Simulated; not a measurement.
# I_F in LiF (Fm-3m), charge +1

How does the lattice of LiF (Fm-3m) respond to I_F at charge +1, and which states lie at the filling edge? The model is a cell of 54 host atoms with 1 F taken out and 1 I put in.

Main program and level: unnamed code; plane-wave PAW DFT, PBEsol and HSE06; relaxation and single points of a defect supercell at fixed charge in a uniform background.

### Step 1. Starting point

The cell holds 54 atoms: 27 Li, 26 F and 1 I. Its edges and angles: a = 8.499 Å, b = 8.499 Å, c = 8.499 Å, α = 60.0°, β = 60.0°, γ = 60.0°. It derives from LiF (space group Fm-3m). Nearest the centre at fractional (0.500, 0.500, 0.500): I28 at 0.00 Å, Li29 at 2.00 Å, Li35 at 2.00 Å, Li51 at 2.00 Å, Li47 at 2.00 Å, Li45 at 2.00 Å, Li33 at 2.00 Å, F12 at 2.83 Å. The cell carries charge +1.

As a file:

```xyz
54
Lattice="0.0000 6.0099 6.0099 6.0099 0.0000 6.0099 6.0099 6.0099 0.0000" Properties=species:S:1:pos:R:3 pbc="T T T"
Li    0.0000    0.0000    0.0000
F     2.0033    2.0033    2.0033
Li    2.0033    2.0033    0.0000
F     4.0066    4.0066    2.0033
Li    4.0066    4.0066    0.0000
F     6.0099    6.0099    2.0033
Li    2.0033    0.0000    2.0033
F     4.0066    2.0033    4.0066
Li    4.0066    2.0033    2.0033
F     6.0099    4.0066    4.0066
Li    6.0099    4.0066    2.0033
F     8.0132    6.0099    4.0066
Li    4.0066    0.0000    4.0066
F     6.0099    2.0033    6.0099
Li    6.0099    2.0033    4.0066
F     8.0132    4.0066    6.0099
Li    8.0132    4.0066    4.0066
F    10.0165    6.0099    6.0099
Li    0.0000    2.0033    2.0033
F     2.0033    4.0066    4.0066
Li    2.0033    4.0066    2.0033
F     4.0066    6.0099    4.0066
Li    4.0066    6.0099    2.0033
F     6.0099    8.0132    4.0066
Li    2.0033    2.0033    4.0066
F     4.0066    4.0066    6.0099
Li    4.0066    4.0066    4.0066
I     6.0099    6.0099    6.0099
Li    6.0099    6.0099    4.0066
F     8.0132    8.0132    6.0099
Li    4.0066    2.0033    6.0099
F     6.0099    4.0066    8.0132
Li    6.0099    4.0066    6.0099
F     8.0132    6.0099    8.0132
Li    8.0132    6.0099    6.0099
F    10.0165    8.0132    8.0132
Li    0.0000    4.0066    4.0066
F     2.0033    6.0099    6.0099
Li    2.0033    6.0099    4.0066
F     4.0066    8.0132    6.0099
Li    4.0066    8.0132    4.0066
F     6.0099   10.0165    6.0099
Li    2.0033    4.0066    6.0099
F     4.0066    6.0099    8.0132
Li    4.0066    6.0099    6.0099
F     6.0099    8.0132    8.0132
Li    6.0099    8.0132    6.0099
F     8.0132   10.0165    8.0132
Li    4.0066    4.0066    8.0132
F     6.0099    6.0099   10.0165
Li    6.0099    6.0099    8.0132
F     8.0132    8.0132   10.0165
Li    8.0132    8.0132    8.0132
F    10.0165   10.0165   10.0165
```

The host's dielectric constants go in as inputs: 2.09 for the electrons alone, 9.46 with the ions, from a response run on this crystal (DFPT, PBEsol) at that run's own cell.

The cell's shortest repeat is 8.5 Å.

Spin is on, and the cell's moment is fixed at 1 μB.

### Step 2. Relaxing the atoms, PBEsol

Random displacements of about 0.05 Å break the site symmetry at the start, so that the relaxation can reach a distorted minimum if there is one. Forces are taken at one point at (¼, ¼, ¼). The cell holds 1 electron fewer than the neutral one, with a uniform background that keeps it neutral on the whole. The electron count is odd, so at least one spin is unpaired; this run locks the moment at 1 μB.

A first try with fixed occupations did not converge (100 cycles in all, 38 s). This run has a Fermi–Dirac width of 0.01 eV.

Input file qp1_M1.relax_smeared/input.yaml:

```yaml
crystal:
  lattice:
    - [0.0, 2.00329385, 2.00329385]
    - [2.00329385, 0.0, 2.00329385]
    - [2.00329385, 2.00329385, 0.0]
  atoms:
    - { symbol: Li, position: [0.0, 0.0, 0.0] }
    - { symbol: F, position: [0.5, 0.5, 0.5] }
  supercell: [3, 3, 3]
  defects: [{ substitution: { at: 27, symbol: I } }]
total_charge: 1
basis:
  ecutwfc: 420
  xc_grid: 2
hamiltonian:
  xc: pbesol
  pseudopotentials: { kind: paw, paw: { folder: soft_1 }, xc_functional: pbe }
kpoints:
  mp_grid: { grid: [1, 1, 1], shift: [0.25, 0.25, 0.25] }
magnetization:
  spin_polarized: true
  initial_magnetization: 1
  spin_locking: { lock_magnetization: hard }
scf:
  occupations: { method: fermi_dirac, width: 0.01 }
  max_iter: 100
output:
  forces: true
  charged_corrections:
    epsilon: 2.09
    static_epsilon: 9.46
    defect_position: [0.5, 0.5, 0.5]
relax:
  f_tol: 0.02
  max_steps: 60
  random_displacement: { amplitude: 0.05, seed: 5049 }
checkpoint:
  write: "../qp1_M1.relax_smeared.run"
  compress: false
  write_wavefunctions: true
  write_every: 100000
```

Launch:

```sh
$ dft run input.yaml --threads 8 --pin off --max-ram 18841MiB --backend cpu --events-out ev --progress --plain --runs-dir out
```

Numbers of over 12 decimals in the logs are rounded to 6 here.

Log:

```text
[... repeated set-up lines and file paths are left out, and long positions are rounded to six places ...]
Engine: dft, aarch64-unknown-linux-gnu
Pseudopotentials: kind: paw
Pseudopotential: Li, paw, valence charge 3, recommended cutoff 420 eV (normal), soft_1/Li.paw
Pseudopotential: F, paw, valence charge 7, recommended cutoff 420 eV (normal), soft_1/F.paw
Pseudopotential: I, paw, valence charge 17, recommended cutoff 420 eV (normal), soft_1/I.paw
Functional definition: PBEsol
  exchange = pbesol_x
  correlation = pbesol_c
Crystal: 54 atoms, lattice volume = 434.138 Å³
Basis set: ecut = 420 eV, 8441 PW (Γ), exchange–correlation on 120×120×120 points (8 copies of the dense FFT grid, shifted against one another)
Bands: 194, of which v1, the nominal top of the filled ones, is band 140 counted from 1 (139 counted from 0)
Symmetry: 1 space group operations
k-points: 1
Non-local potential: Li, projectors of the file, l = 0: 3, l = 1: 2, l = 2: 1
Non-local potential: F, projectors of the file, l = 0: 2, l = 1: 2, l = 2: 1
Non-local potential: I, projectors of the file, l = 0: 2, l = 1: 2, l = 2: 2, l = 3: 1
PAW form: soft (Blöchl's): semilocal exchange-correlation on the pseudo side does not see the compensation charge
PAW frozen core: F, regenerated for the run's functional, and the local potential with it (the file was generated under x = pbe(κ = 0.804, μ = 0.219515), c = pbe(β = 0.066725))
PAW frozen core: I, regenerated for the run's functional, and the local potential with it (the file was generated under x = pbe(κ = 0.804, μ = 0.219515), c = pbe(β = 0.066725))
PAW one-centre angular grid: Li, 110 points (default); XC on 64 Gauss nodes
PAW one-centre angular grid: F, 110 points (default); XC on 64 Gauss nodes
PAW one-centre angular grid: I, 590 points (default); XC on 64 Gauss nodes
Initial density: superposition of atomic densities (chi_scale 0.1, normalization cell, long waves kept (reshape's long-wave potential 0.97 eV rms))
Starting moments: Σ|m| = 1 μB on 54 of 54 sites
Initial wavefunctions: pseudopotential atomic-orbital guess
Functional: x = pbesol(κ = 0.804, μ = 0.123457), c = pbesol(β = 0.046)
SCF iter   1: F=—  HF=-33814.008511 eV  |F-HF|=—  |Δ(HF+E_count)|=         —  Δρ=4.72e-2 (↑4.05e-2 ↓4.72e-2)  dr2=4.88e1  dr2_m=2.24e-1  M=1.000 μB ∫|m|=1.024 μB  β_m=0.30  ethr=3.10e-3  ⟨swp⟩=8.0  Hψ=2028  notcnv=0  defer=74
preconditioner: auto → Resta (q_TF=auto, 2.534 Å⁻¹)  ε∞=3.1  [insulator: Δε(μ)=0.035 eV  Ē_g=18.183 eV  σ=0.010 eV  W_gap=0.71  n_scr=112 (ndim 8)  ℏωp=26.1 eV  f_vac=0.000  D(μ)=24.89/eV (n_scr^D=258)  ε∞_Penn≈3.1]
spin=Collinear: Resta preconditioning applied to the charge; magnetization (m = ρ↑ − ρ↓) channel mixes plain (no charge-response kernel on spin).
SCF iter   2: F=—  HF=-33805.477390 eV  |F-HF|=—  |Δ(HF+E_count)|=    8.53e0  Δρ=3.14e-2 (↑2.51e-2 ↓3.14e-2)  dr2=2.16e1  dr2_m=2.21e-1  M=1.000 μB ∫|m|=1.035 μB  β_m=0.51  ethr=3.10e-3  ⟨swp⟩=4.0  Hψ=764  notcnv=0  defer=96
SCF iter   3: F=—  HF=-33802.105328 eV  |F-HF|=—  |Δ(HF+E_count)|=    3.37e0  Δρ=4.48e-2 (↑1.51e-2 ↓4.48e-2)  dr2=1.34e1  dr2_m=1.22e0  M=1.000 μB ∫|m|=1.142 μB  β_m=0.44  ethr=3.10e-3  ⟨swp⟩=4.0  Hψ=1056  notcnv=0  defer=92
SCF iter   4: F=—  HF=-33801.385226 eV  |F-HF|=—  |Δ(HF+E_count)|=   7.20e-1  Δρ=2.01e-2 (↑5.77e-3 ↓2.01e-2)  dr2=2.13e0  dr2_m=3.56e-1  M=1.000 μB ∫|m|=1.173 μB  β_m=0.45  ethr=3.10e-3  ⟨swp⟩=2.0  Hψ=678  notcnv=0  defer=92
SCF iter   5: F=—  HF=-33801.021858 eV  |F-HF|=—  |Δ(HF+E_count)|=   3.63e-1  Δρ=1.14e-2 (↑4.84e-3 ↓1.14e-2)  dr2=5.98e-1  dr2_m=1.54e-1  M=1.000 μB ∫|m|=1.118 μB  β_m=0.58  ethr=7.63e-4  ⟨swp⟩=2.0  Hψ=503  notcnv=0  defer=92
SCF iter   6: F=—  HF=-33801.096922 eV  |F-HF|=—  |Δ(HF+E_count)|=   7.51e-2  Δρ=1.13e-2 (↑3.82e-3 ↓1.13e-2)  dr2=6.72e-1  dr2_m=1.12e-1  M=1.000 μB ∫|m|=1.115 μB  β_m=0.52  ethr=2.14e-4  ⟨swp⟩=3.0  Hψ=575  notcnv=0  defer=92
SCF iter   7: F=—  HF=-33801.026764 eV  |F-HF|=—  |Δ(HF+E_count)|=   7.02e-2  Δρ=5.94e-3 (↑1.33e-3 ↓5.94e-3)  dr2=1.71e-1  dr2_m=3.45e-2  M=1.000 μB ∫|m|=1.065 μB  β_m=0.54  ethr=2.14e-4  ⟨swp⟩=2.0  Hψ=460  notcnv=0  defer=96
SCF iter   8: F=—  HF=-33801.028011 eV  |F-HF|=—  |Δ(HF+E_count)|=   1.25e-3  Δρ=6.04e-3 (↑1.14e-3 ↓6.04e-3)  dr2=1.83e-1  dr2_m=3.20e-2  M=1.000 μB ∫|m|=1.061 μB  β_m=0.43  ethr=6.13e-5  ⟨swp⟩=3.0  Hψ=431  notcnv=0  defer=96
SCF iter   9: F=—  HF=-33801.019545 eV  |F-HF|=—  |Δ(HF+E_count)|=   8.47e-3  Δρ=2.11e-3 (↑5.86e-4 ↓2.11e-3)  dr2=2.58e-2  dr2_m=3.75e-3  M=1.000 μB ∫|m|=1.054 μB  β_m=0.37  ethr=6.13e-5  ⟨swp⟩=2.0  Hψ=304  notcnv=0  defer=96
SCF iter  10: F=—  HF=-33801.017516 eV  |F-HF|=—  |Δ(HF+E_count)|=   2.03e-3  Δρ=1.17e-3 (↑3.30e-4 ↓1.17e-3)  dr2=7.00e-3  dr2_m=1.23e-3  M=1.000 μB ∫|m|=1.046 μB  β_m=0.37  ethr=9.23e-6  ⟨swp⟩=3.0  Hψ=393  notcnv=0  defer=96
SCF iter  11: F=—  HF=-33801.018016 eV  |F-HF|=—  |Δ(HF+E_count)|=   5.00e-4  Δρ=8.92e-4 (↑2.42e-4 ↓8.92e-4)  dr2=3.95e-3  dr2_m=7.26e-4  M=1.000 μB ∫|m|=1.045 μB  β_m=0.34  ethr=2.51e-6  ⟨swp⟩=1.5  Hψ=389  notcnv=0  defer=96
SCF iter  12: F=—  HF=-33801.018002 eV  |F-HF|=—  |Δ(HF+E_count)|=   1.45e-5  Δρ=4.28e-4 (↑1.77e-4 ↓4.28e-4)  dr2=1.15e-3  dr2_m=1.70e-4  M=1.000 μB ∫|m|=1.044 μB  β_m=0.39  ethr=1.42e-6  ⟨swp⟩=1.5  Hψ=293  notcnv=0  defer=96
SCF iter  13: F=—  HF=-33801.018069 eV  |F-HF|=—  |Δ(HF+E_count)|=   6.72e-5  Δρ=2.55e-4 (↑8.87e-5 ↓2.55e-4)  dr2=3.42e-4  dr2_m=5.87e-5  M=1.000 μB ∫|m|=1.044 μB  β_m=0.39  ethr=4.13e-7  ⟨swp⟩=1.5  Hψ=373  notcnv=0  defer=96
SCF iter  14: F=—  HF=-33801.018090 eV  |F-HF|=—  |Δ(HF+E_count)|=   2.12e-5  Δρ=3.06e-4 (↑4.60e-5 ↓3.06e-4)  dr2=4.24e-4  dr2_m=9.06e-5  M=1.000 μB ∫|m|=1.044 μB  β_m=0.30  ethr=1.23e-7  ⟨swp⟩=1.5  Hψ=373  notcnv=0  defer=96
SCF iter  15: F=—  HF=-33801.018082 eV  |F-HF|=—  |Δ(HF+E_count)|=   7.87e-6  Δρ=5.11e-5 (↑2.20e-5 ↓5.11e-5)  dr2=1.77e-5  dr2_m=2.33e-6  M=1.000 μB ∫|m|=1.044 μB  β_m=0.49  ethr=1.23e-7  ⟨swp⟩=1.5  Hψ=293  notcnv=0  defer=96
SCF iter  16: F=—  HF=-33801.018083 eV  |F-HF|=—  |Δ(HF+E_count)|=   1.06e-6  Δρ=2.32e-5 (↑1.05e-5 ↓2.32e-5)  dr2=3.69e-6  dr2_m=4.32e-7  M=1.000 μB ∫|m|=1.044 μB  β_m=0.73  ethr=3.58e-9  ⟨swp⟩=3.5  Hψ=953  notcnv=0
SCF iter  17: F=—  HF=-33801.018084 eV  |F-HF|=—  |Δ(HF+E_count)|=   6.46e-7  Δρ=3.52e-5 (↑4.55e-6 ↓3.52e-5)  dr2=5.96e-6  dr2_m=1.11e-6  M=1.000 μB ∫|m|=1.044 μB  β_m=0.55  ethr=1.32e-9  ⟨swp⟩=3.0  Hψ=759  notcnv=0
SCF iter  18: F=—  HF=-33801.018084 eV  |F-HF|=—  |Δ(HF+E_count)|=   1.07e-7  Δρ=2.76e-5 (↑2.68e-6 ↓2.76e-5)  dr2=3.63e-6  dr2_m=6.93e-7  M=1.000 μB ∫|m|=1.044 μB  β_m=0.37  ethr=1.32e-9  ⟨swp⟩=2.5  Hψ=758  notcnv=0
[...]
relax step   4: F+E_penalty+E_count = -33807.14032660 eV  Δ(F+E_penalty+E_count) = -3.309e-1 eV  max|allowed force component| = 2.677e-1 eV/Å  Δτ_max = 0.0998 Å  (6 SCF iters, dr2 threshold 1.00e-4 eV, accepted)
relax step   5: F+E_penalty+E_count = -33807.09632566 eV  Δ(F+E_penalty+E_count) = +4.400e-2 eV  max|allowed force component| = 1.868e-1 eV/Å  Δτ_max = 0.1732 Å  (12 SCF iters, dr2 threshold 4.48e-6 eV, rejected (line search))
relax step   6: F+E_penalty+E_count = -33807.17760817 eV  Δ(F+E_penalty+E_count) = -3.728e-2 eV  max|allowed force component| = 6.775e-2 eV/Å  Δτ_max = 0.0717 Å  (10 SCF iters, accepted)
relax step   7: F+E_penalty+E_count = -33807.18132003 eV  Δ(F+E_penalty+E_count) = -3.712e-3 eV  max|allowed force component| = 2.184e-2 eV/Å  Δτ_max = 0.0121 Å  (8 SCF iters, accepted)
SCF iter   1: F=—  HF=-33807.181170 eV  |F-HF|=—  |Δ(HF+E_count)|=         —  Δρ=2.11e-4 (↑1.76e-4 ↓2.11e-4)  dr2=2.66e-4  dr2_m=8.67e-6  M=1.000 μB ∫|m|=1.106 μB  β_m=0.30  ethr=1.05e-6  ⟨swp⟩=5.0  Hψ=829  notcnv=0  defer=92
SCF iter   2: F=—  HF=-33807.181223 eV  |F-HF|=—  |Δ(HF+E_count)|=   5.33e-5  Δρ=1.43e-4 (↑1.25e-4 ↓1.43e-4)  dr2=1.29e-4  dr2_m=2.65e-6  M=1.000 μB ∫|m|=1.106 μB  β_m=0.60  ethr=9.54e-8  ⟨swp⟩=1.0  Hψ=448  notcnv=0  defer=92
SCF iter   3: F=—  HF=-33807.181268 eV  |F-HF|=—  |Δ(HF+E_count)|=   4.46e-5  Δρ=5.47e-5 (↑3.10e-5 ↓5.47e-5)  dr2=2.14e-5  dr2_m=1.18e-6  M=1.000 μB ∫|m|=1.106 μB  β_m=0.54  ethr=4.62e-8  ⟨swp⟩=2.0  Hψ=575  notcnv=0  defer=92
SCF iter   4: F=—  HF=-33807.181824 eV  |F-HF|=—  |Δ(HF+E_count)|=   5.56e-4  Δρ=1.41e-5 (↑7.50e-6 ↓1.41e-5)  dr2=1.36e-6  dr2_m=1.10e-7  M=1.000 μB ∫|m|=1.106 μB  β_m=0.61  ethr=7.68e-9  ⟨swp⟩=2.0  Hψ=464  notcnv=0  defer=92
SCF iter   5: F=—  HF=-33807.181824 eV  |F-HF|=—  |Δ(HF+E_count)|=   9.73e-8  Δρ=4.48e-6 (↑3.90e-6 ↓4.48e-6)  dr2=1.77e-7  dr2_m=2.84e-9  M=1.000 μB ∫|m|=1.106 μB  β_m=0.60  ethr=4.86e-10  ⟨swp⟩=2.0  Hψ=476  notcnv=0  defer=92
iter 6 did not close the SCF: its close was put off for a magnetic moment that had not settled (scf_convergence_deferred on its scf_iter line)
SCF iter   6: F=-33807.181824 eV  HF=-33807.181824 eV  |F-HF|=1.08e-8  |Δ(HF+E_count)|=   2.79e-8  Δρ=1.57e-6 (↑1.26e-6 ↓1.57e-6)  dr2=2.06e-8  dr2_m=7.26e-10  M=1.000 μB ∫|m|=1.106 μB  β_m=0.68  ethr=3.58e-11  ⟨swp⟩=4.0  Hψ=959  notcnv=0
SCF iter   7: F=-33807.181824 eV  HF=-33807.181824 eV  |F-HF|=2.76e-10  |Δ(HF+E_count)|=   1.52e-8  Δρ=6.37e-7 (↑5.67e-7 ↓6.37e-7)  dr2=3.58e-9  dr2_m=3.56e-11  M=1.000 μB ∫|m|=1.106 μB  ethr=7.37e-12  ⟨swp⟩=1.0  Hψ=916  notcnv=0
SCF 8 converged in 7 iterations: F = -33807.181824 eV  dr2 = 3.58e-9
relax step   8: F+E_penalty+E_count = -33807.18182374 eV  Δ(F+E_penalty+E_count) = -5.037e-4 eV  max|allowed force component| = 1.161e-2 eV/Å  Δτ_max = 0.0035 Å  (7 SCF iters, accepted)
NSCF: frozen V_eff on 1 k-points
the band table was solved once a step of the walk had ended and its energy, with any forces and stress, was formed, with the checks that follow a solve (1778 applications of the Hamiltonian). They found nothing against the state; [...]
SCF converged after 7 iterations
Stability checked in part: among states of this total moment the steps that led to this state did not find it unstable. No probe was made; neither looks for a lower state of another moment (fixed_total_moment; see scf.lower_state_search)
Magnetization: 1.0000 μB (140.0000 up, 139.0000 down)
Absolute magnetization: 1.0789 μB (∫|ρ↑−ρ↓|, with the PAW one-centre terms)
Spin contamination: 0.0015 ħ² per cell (⟨S²⟩ above its minimum at these occupations)
Per-site moments (μB) at R_I (Å): [(6.310734373987537e-6, 0.787971), (-4.5401406199420475e-5, 0.818098), (2.2261816252565215e-7, 0.794044), [... 51 left out ...]
Free energy (F): -33807.181824 eV
Harris-Foulkes:  -33807.181824 eV  (|F-HF|=2.76e-10)
Internal energy: -33807.181823 eV  (E = F + TS)
E sigma→0 (E₀):  -33807.181824 eV
Entropy (-TS):   -0.000000 eV (-0.000 meV/atom)
Fermi energy:    4.121465 (↑ 7.592213, ↓ 4.121465) eV
--- Per-component energies (eV) ---
  E_band       = -3298.144525
  E_kinetic    = 5795.393300
  E_local      = -18362.112923  (includes V_loc(G=0)·N_el)
  E_nonlocal   = 1874.826154
  E_hartree    = 6535.278975
  E_xc         = -2347.400900
  E_vxc        = -3005.262435  (∫ρ·V_xc dr)
  E_paw        = -10471.567108  (= ΣΔE_a)
  E_vpaw       = -2671.571824  (= ΣTr[D̂ρ^β])
  E_aug_tail   = 0.023312  (compensation charges beyond the density's cutoff)
  E_ewald      = -16833.138279
  E_core_change = 1.515645  (= ΣΔE_core)
  E_smearing   = -0.000000  (= −TS)
  E_closure    = -0.000000  (closes the sum)
  E_deformation_potential = 16.635215  (in the stress; not in F)
  Σ components = -33807.181824   (vs F -33807.181824, Δ=0.00e0)
--- Forces (eV/Å), atoms counted from 1 ---
  atom   1  Li     0.00073986     0.00021766     0.00103993
  atom   2  F      0.00253460     0.00494351    -0.00278304
  [... 7 atoms left out ...]
  atom  10  F      0.00283243    -0.00440145    -0.00294033
  [... 13 atoms left out ...]
  atom  24  F     -0.00210442    -0.00070046    -0.00218882
  [... 3 atoms left out ...]
  atom  28  I     -0.00300855    -0.00194663     0.00078273
  atom  29  Li     0.00307894     0.00633148     0.00644523
  [... 2 atoms left out ...]
  atom  32  F      0.00251364    -0.00405931    -0.00141451
  atom  33  Li     0.00435242     0.00432477     0.00363334
  [... 1 atom left out ...]
  atom  35  Li    -0.00292157    -0.01160722    -0.00019885
  [... 9 atoms left out ...]
  atom  45  Li     0.00369278     0.00514145     0.00289923
  [... 1 atom left out ...]
  atom  47  Li    -0.00700224    -0.00323960     0.00624969
  [... 3 atoms left out ...]
  atom  51  Li     0.00733382     0.01085162    -0.00407059
  [... 3 atoms left out ...]
  max |Σ_I F_I| component: 1.04e-5 eV/Å
--- Charged-cell corrections in eV (Makov–Payne, q = +1.000 e, ε = 9.460) ---
  F (periodic)     = -33807.181824  (uncorrected; the corrections below are reported, never added to it)
  E_corr1          = +0.290309  (monopole, q²α_M/2εL)
  F Makov-Payne    = -33806.891514  (F + E_corr1; no measured alignment; for a localised charge, not one spread in a band: unchecked)
  no potential alignment in this run, which stands beside a crystal: run the host's input off dft write-host-input, and read the two finished runs by dft place-levels (neither reads a slab, a wire or a sheet, whose cell leaves a vacuum)
--- Band table (eV) ---
  k-point 0 ↑: bands = ["-39.9855", "-39.9026", "-39.8843", "-39.5677", [... 186 left out ...] "19.1813", "19.2084", "19.2251", "19.3074"]
  k-point 0 ↓: bands = ["-39.8266", "-39.7784", "-39.7623", "-39.5421", [... 186 left out ...] "19.1981", "19.2160", "19.2615", "19.3397"]
--- Relaxed structure (8 steps of the walk, 7 accepted, 0 SCFs on fresh bases) ---
  F+E_penalty+E_count = -33807.18182374 eV   max|allowed force component| = 1.161e-2 eV/Å
  atoms:
    - { symbol: Li, position: [-9.333319266947759e-6, 9.685142377497802e-5, -0.000592] }
    - { symbol: F, position: [0.167180, 0.167799, 0.162494] }
    [... 7 atoms left out ...]
    - { symbol: F, position: [0.154960, 0.499012, 0.499203] }
    [... 13 atoms left out ...]
    - { symbol: F, position: [0.500466, 0.163758, 0.833933] }
    [... 3 atoms left out ...]
    - { symbol: I, position: [0.499369, 0.499660, 0.500467] }
    - { symbol: Li, position: [0.300644, 0.301023, 0.678230] }
    [... 2 atoms left out ...]
    - { symbol: F, position: [0.500792, 0.835786, 0.164956] }
    - { symbol: Li, position: [0.287225, 0.694723, 0.316357] }
    [... 1 atom left out ...]
    - { symbol: Li, position: [0.307041, 0.712260, 0.683651] }
    [... 9 atoms left out ...]
    - { symbol: Li, position: [0.693192, 0.287984, 0.315424] }
    [... 1 atom left out ...]
    - { symbol: Li, position: [0.712485, 0.303307, 0.682823] }
    [... 3 atoms left out ...]
    - { symbol: Li, position: [0.697645, 0.699959, 0.315250] }
    [... 3 atoms left out ...]
```

Wall time 52 s (8 threads of Arm Neoverse V1, shared host); peak memory 1.3 GiB.

Step by step:

| step | energy less that of the first step (eV) | largest force component (eV/Å) |
| --- | --- | --- |
| 1 | 0.0000 | 6.1116 |
| 2 | -4.4649 | 2.6955 |
| 3 | -5.7913 | 1.2188 |
| 4 | -6.1222 | 0.2677 |
| 5 | -6.0782 | 0.1868 |
| 6 | -6.1595 | 0.0678 |
| 7 | -6.1632 | 0.0218 |
| 8 | -6.1637 | 0.0116 |

Relaxation step 5 was tried and not accepted.

The atoms that moved most (Å, from the sites as typed, ahead of the random displacement, the mean shift of all atoms taken out):

```
atom      dx      dy      dz  length
Li29  -0.120  -0.122  -0.390   0.426
Li51   0.096   0.083   0.387   0.407
Li35   0.381  -0.051   0.116   0.401
Li47  -0.079   0.378   0.095   0.398
Li45  -0.376   0.057  -0.113   0.396
Li33   0.071  -0.374  -0.108   0.396
 F10  -0.006  -0.070  -0.076   0.103
 F22  -0.070  -0.006  -0.076   0.103
```

The largest force component ends at 0.0116 eV/Å, within the tolerance of 0.02 eV/Å. The energy fell by 6.16 eV, counted from the randomly displaced start.

Neighbours of I28 at the end:

```csv
atom,distance (Å)
Li47,2.380
Li35,2.382
Li33,2.385
Li45,2.387
Li29,2.395
Li51,2.398
F12,2.832
F44,2.844
F24,2.845
F32,2.854
F30,2.872
F26,2.879
```

[end of part 1 of 3]

[Logs are printed without paths, hosts, clocks, repeated set-up lines and the standing remarks that a program may print on its own settings, such as how far it seeks lower states.]

[Hosts, paths, dates, database ids (printed as entryN), source tags and the programs' standing remarks are cut or masked in the printed files.]

[A defect's name tells the site on which it was built; relaxed atoms can leave that site.]

[For some hosts the program warned that the k-mesh of the response run may be too coarse for force constants and the static dielectric constant; such warnings are not shown here.]
